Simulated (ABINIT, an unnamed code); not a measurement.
**BaO (Fm-3m): G0W0 with ABINIT, start to end**

How does a plane-wave GW calculation on BaO (Fm-3m) run from the first input to the gap?

Calculated with ABINIT 10.8.3; PBE and many-body steps on it, plane waves.

The database entry behind the starting cell differs from later determinations by our own check (about 0.7 % short), so it need not match the best structure at ambient conditions.

## Step 1: Starting point

The structure is cubic, space group Fm-3m (No. 225). The conventional cell has a = 5.500 Å, b = 5.500 Å, c = 5.500 Å, α = 90.00°, β = 90.00°, γ = 90.00°. Nearest to Ba lie 6 O at 2.75 Å. Nearest to O lie 6 Ba at 2.75 Å. Farther neighbours and most contacts between anions are not listed.

The cell and positions come from the Crystallography Open Database and are kept as given unless a step says otherwise. Spin-orbit coupling is left out unless a step names it.

## Step 2: Ground state

This step: ABINIT 10.8.3; DFT, PBE, plane waves, norm-conserving pseudopotentials.

The ground-state density comes first.

Contents of run.abi:

```
acell 3*1.0 Angstrom
rprim 
  -0.000000000000 2.750000000000 2.750000000000
  2.750000000000 -0.000000000000 2.750000000000
  2.750000000000 2.750000000000 -0.000000000000
ntypat 2
znucl 56 8
natom 2
typat 1 2
xred 
  0.000000000000 0.000000000000 0.000000000000
  0.500000000000 0.500000000000 0.500000000000
pp_dirpath "pseudos"
pseudos "Ba.upf, O.upf"
ecut 36
ngkpt 6 6 6
nshiftk 1
shiftk 0 0 0
kptopt 1
chksymbreak 0
nband 13
occopt 1
tolvrs 1e-10
nstep 60
prtwf 0
optforces 0
optstress 0
indata_prefix "in"
outdata_prefix "out"
tmpdata_prefix "tmp"
```

The run is started by

```console
$ OMP_NUM_THREADS=1 mpirun -n 4 abinit run.abi > log
```

Numbers of over 12 decimals in the logs are rounded to 6 here.

The log of the run:

```text
.Version 10.8.3 of ABINIT. v10.8.2 released Aug 2026.

 Symmetries : space group Fm -3 m (#225); Bravais cF (face-center cubic)
================================================================================
 Values of the parameters that define the memory need of the present run
     intxc =       0    ionmov =       0      iscf =       7    lmnmax =       6
     lnmax =       6     mgfft =      40  mpssoang =       3    mqgrid =    3001
     natom =       2  nloc_mem =       1    nspden =       1   nspinor =       1
    nsppol =       1      nsym =      48    n1xccc =    2501    ntypat =       2
    occopt =       1   xclevel =       2
-    mband =          13        mffmem =           1         mkmem =           4
       mpw =        2909          nfft =       64000          nkpt =          16
================================================================================
  Rough estimation (10% accuracy) of disk space for files :
================================================================================

--------------------------------------------------------------------------------
------------- Echo of variables that govern the present computation ------------
--------------------------------------------------------------------------------
 -outvars: echo values of preprocessed input variables --------
            acell      1.8897261259E+00  1.8897261259E+00  1.8897261259E+00 Bohr

      chksymbreak           0
             ecut      3.60000000E+01 Hartree
-          fftalg         312

              ixc     -101130
              kpt      0.00000000E+00  0.00000000E+00  0.00000000E+00
                       1.66666667E-01  0.00000000E+00  0.00000000E+00
                       3.33333333E-01  0.00000000E+00  0.00000000E+00
                       5.00000000E-01  0.00000000E+00  0.00000000E+00
                       1.66666667E-01  1.66666667E-01  0.00000000E+00
                       3.33333333E-01  1.66666667E-01  0.00000000E+00
                       5.00000000E-01  1.66666667E-01  0.00000000E+00
                      -3.33333333E-01  1.66666667E-01  0.00000000E+00
                      -1.66666667E-01  1.66666667E-01  0.00000000E+00
   [... 5 further rows ...]
                      -3.33333333E-01  3.33333333E-01  1.66666667E-01
                      -3.33333333E-01  5.00000000E-01  1.66666667E-01
         kptrlatt        6    0    0      0    6    0      0    0    6
          kptrlen      4.40958592E+01
P           mkmem           4
            natom           2
            nband          13
            ngfft          40      40      40
             nkpt          16
            nstep          60
             nsym          48
           ntypat           2
              occ      2.000000  2.000000  2.000000  2.000000  2.000000  2.000000
                       2.000000  2.000000  0.000000  0.000000  0.000000  0.000000
                       0.000000
        optforces           0
        optstress           0
            prtwf           0
            rprim     -0.0000000000E+00  2.7500000000E+00  2.7500000000E+00
[...]
spgroup         225

           tolvrs      1.00000000E-10

             xred      0.0000000000E+00  0.0000000000E+00  0.0000000000E+00
[...]
znucl       56.00000    8.00000

================================================================================

 chkinp: Checking input parameters for consistency.

================================================================================
== DATASET  1 ==================================================================
-   mpi_nproc: 4, omp_nthreads: 1 (-1 if OMP is not activated)

--- !DatasetInfo
iteration_state: {dtset: 1, }
dimensions: {natom: 2, nkpt: 16, mband: 13, nsppol: 1, nspinor: 1, nspden: 1, mpw: 2909, }
cutoff_energies: {ecut:  36.0, pawecutdg:  -1.0, }
electrons: {nelect:   1.60000000E+01, charge:   0.00000000E+00, occopt:   1.00000000E+00, tsmear:   1.00000000E-02, }

 Real(R)+Recip(G) space primitive vectors, cartesian coordinates (Bohr,Bohr^-1):
 R(1)=  0.0000000  5.1967468  5.1967468  G(1)= -0.0962140  0.0962140  0.0962140
 R(2)=  5.1967468  0.0000000  5.1967468  G(2)=  0.0962140 -0.0962140  0.0962140
 R(3)=  5.1967468  5.1967468  0.0000000  G(3)=  0.0962140  0.0962140 -0.0962140
 Unit cell volume ucvol=  2.8068854E+02 bohr^3
 Angles (23,13,12)=  6.00000000E+01  6.00000000E+01  6.00000000E+01 degrees

 getcut: wavevector=  0.0000  0.0000  0.0000  ngfft=  40  40  40
         ecut(hartree)=     36.000   => boxcut(ratio)=   2.01510

--- Pseudopotential description ------------------------------------------------
- Ba Generated using ONCVPSP code by D. R. Hamann
- 56.00000  10.00000  171031                  znucl, zion, pspdat
12 -101130 2 -1 1958                          pspcod,pspxc,lmax,lloc,mmax
     nproj     2     2     2
  pspatm : epsatm=   26.75150155
         --- l  ekb(1:nproj) -->
[...]
pspatm: atomic psp has been read  and splines computed

- O Generated using ONCVPSP code by D. R. Hamann
-  8.00000   6.00000  171031                  znucl, zion, pspdat
12 -101130 2 -1 936                           pspcod,pspxc,lmax,lloc,mmax
     nproj     2     2     1
  pspatm : epsatm=    6.19545534
         --- l  ekb(1:nproj) -->
[...]
1   -4.717130   -1.149271
             2   -1.331955
 pspatm: atomic psp has been read  and splines computed

   5.27151310E+02                                ecore*ucvol(ha*bohr**3)
--------------------------------------------------------------------------------

_setup2: Arith. and geom. avg. npw (full set) are    2900.005    2899.988

================================================================================

--- !BeginCycle
iteration_state: {dtset: 1, }
solver: {iscf: 7, nstep: 60, nline: 4, wfoptalg: 0, }
tolerances: {tolvrs: 1.00E-10, }

     iter   Etot(hartree)      deltaE(h)  residm     vres2
 ETOT  1  -44.487577563785    -4.449E+01 7.213E-02 1.120E+03
 ETOT  2  -43.827900146011     6.597E-01 8.199E-03 3.519E+03
 ETOT  3  -44.693529551124    -8.656E-01 1.641E-02 1.480E+02
 ETOT  4  -44.728705945606    -3.518E-02 5.119E-03 2.986E+00
 ETOT  5  -44.727461986623     1.244E-03 8.889E-04 6.907E+00
 ETOT  6  -44.729011681466    -1.550E-03 1.683E-03 4.137E-01
 ETOT  7  -44.729060984945    -4.930E-05 1.904E-04 1.923E-01
 ETOT  8  -44.729101488383    -4.050E-05 1.233E-04 5.509E-03
 ETOT  9  -44.729102666763    -1.178E-06 4.333E-05 2.844E-05
 ETOT 10  -44.729102668945    -2.183E-09 2.038E-05 9.078E-07
 ETOT 11  -44.729102669157    -2.115E-10 7.665E-06 1.389E-08
 ETOT 12  -44.729102669159    -1.911E-12 6.107E-06 5.020E-12

 At SCF step   12       vres2   =  5.02E-12 < tolvrs=  1.00E-10 =>converged.

--- !ResultsGS
iteration_state: {dtset: 1, }
comment   : Summary of ground state results
lattice_vectors:
- [ -0.0000000,   5.1967468,   5.1967468, ]
- [  5.1967468,  -0.0000000,   5.1967468, ]
- [  5.1967468,   5.1967468,  -0.0000000, ]
lattice_lengths: [   7.34931,    7.34931,    7.34931, ]
lattice_angles: [ 60.000,  60.000,  60.000, ] # degrees, (23, 13, 12)
lattice_volume:   2.8068854E+02
convergence: {deltae: -1.911E-12, res2:  5.020E-12, residm:  6.107E-06, diffor:  0.000E+00, }
etotal    :  -4.47291027E+01
entropy   :   0.00000000E+00
fermie    :   2.12211073E-01
cartesian_stress_tensor: null
pressure_GPa: null
xred      :
- [  0.0000E+00,   0.0000E+00,   0.0000E+00, Ba]
- [  5.0000E-01,   5.0000E-01,   5.0000E-01,  O]
cartesian_forces: null
force_length_stats: {min: null, max: null, mean: null, }

 Integrated electronic density in atomic spheres:
 ------------------------------------------------
 Atom  Sphere_radius  Integrated_density
    1        2.00000          5.29928117
    2        2.00000          6.08011629
================================================================================

 ----iterations are completed or convergence reached----

 Mean square residual over all n,k,spin=   47.100E-09; max=  61.067E-07
 reduced coordinates (array xred) for    2 atoms
       0.000000000000      0.000000000000      0.000000000000
       0.500000000000      0.500000000000      0.500000000000
 rms dE/dt=  0.0000E+00; max dE/dt=  0.0000E+00; dE/dt below (all hartree)
    1       0.000000000000      0.000000000000      0.000000000000
    2       0.000000000000      0.000000000000      0.000000000000

 cartesian coordinates (angstrom) at end:
    1      0.000000     0.000000     0.000000
    2      2.750000     2.750000     2.750000
 length scales=  1.889726125908  1.889726125908  1.889726125908 bohr
              =  1.000000000000  1.000000000000  1.000000000000 angstroms
 prteigrs : about to open file out_EIG
 Fermi (or HOMO) energy (hartree) =   0.21221   Average Vxc (hartree)=  -0.36572
 Eigenvalues (hartree) for nkpt=  16  k points:
 kpt#   1, nband= 13, wtk=  0.00463, kpt=  0.0000  0.0000  0.0000 (reduced coord)
  -0.73980   -0.34032   -0.16861   -0.16861   -0.16861    0.19608    0.19608    0.19608
   0.34664    0.38498    0.38498    0.38498    0.47026
 prteigrs : prtvol=0 or 1, do not print more k-points.

--- !EnergyTerms
iteration_state     : {dtset: 1, }
comment             : Components of total free energy in Hartree
kinetic             :  1.75934969348281E+01
hartree             :  7.14993714709746E+00
xc                  : -1.09334122506974E+01
Ewald energy        : -3.62875665574323E+01
psp_core            :  1.87806496535707E+00
local_psp           : -2.50878978389846E+01
non_local_psp       :  9.58274930672693E-01
total_energy        : -4.47291026691589E+01
total_energy_eV     : -1.21714088916662E+03
band_energy         : -2.22540400490925E+00

== END DATASET(S) ==============================================================
================================================================================

 -outvars: echo values of variables after computation  --------
           etotal     -4.4729102669E+01
            nband          13
             nkpt          16
          spgroup         225
 [... the other variables as echoed above ...]

 Calculation completed.
```

Run time: 8.7 s. Hardware: 4 MPI ranks of Arm Neoverse V1, shared host; peak memory 0.29 GiB.

Numbers from this step:

```yaml
total_energy: -1217.1409 eV
gap: 1.939 eV
k_of_the_valence_top: 0.5, 0.5, 0
k_of_the_conduction_bottom: 0.5, 0.5, 0
least_direct_gap: 1.939 eV
```

The gap is direct, at (0.500, 0.500, 0.000).

(Part 1 of 3 ends here.)

[Paths, hosts, dates, memory and timing lines, banners, echoed tables and standing remarks are left out of the program output.]

[Logs are printed without paths, hosts, clocks, repeated set-up lines and the standing remarks that a program may print on its own settings, such as how far it seeks lower states.]

[Runs of the session that timed out or met a known fault of the program may be left out.]

[Hosts, paths, dates, database ids (printed as entryN), source tags and the programs' standing remarks are cut or masked in the printed files.]

[G0W0 gaps are taken among the corrected bands and points alone; a level outside them can change the order at an edge.]

[Where the unnamed code stands beside ABINIT at settings called matched, ABINIT's density can come from a denser mesh and the files from another edition; pairs whose starting gaps differed by over 0.03 eV were left out, so agreement reads better than it is.]
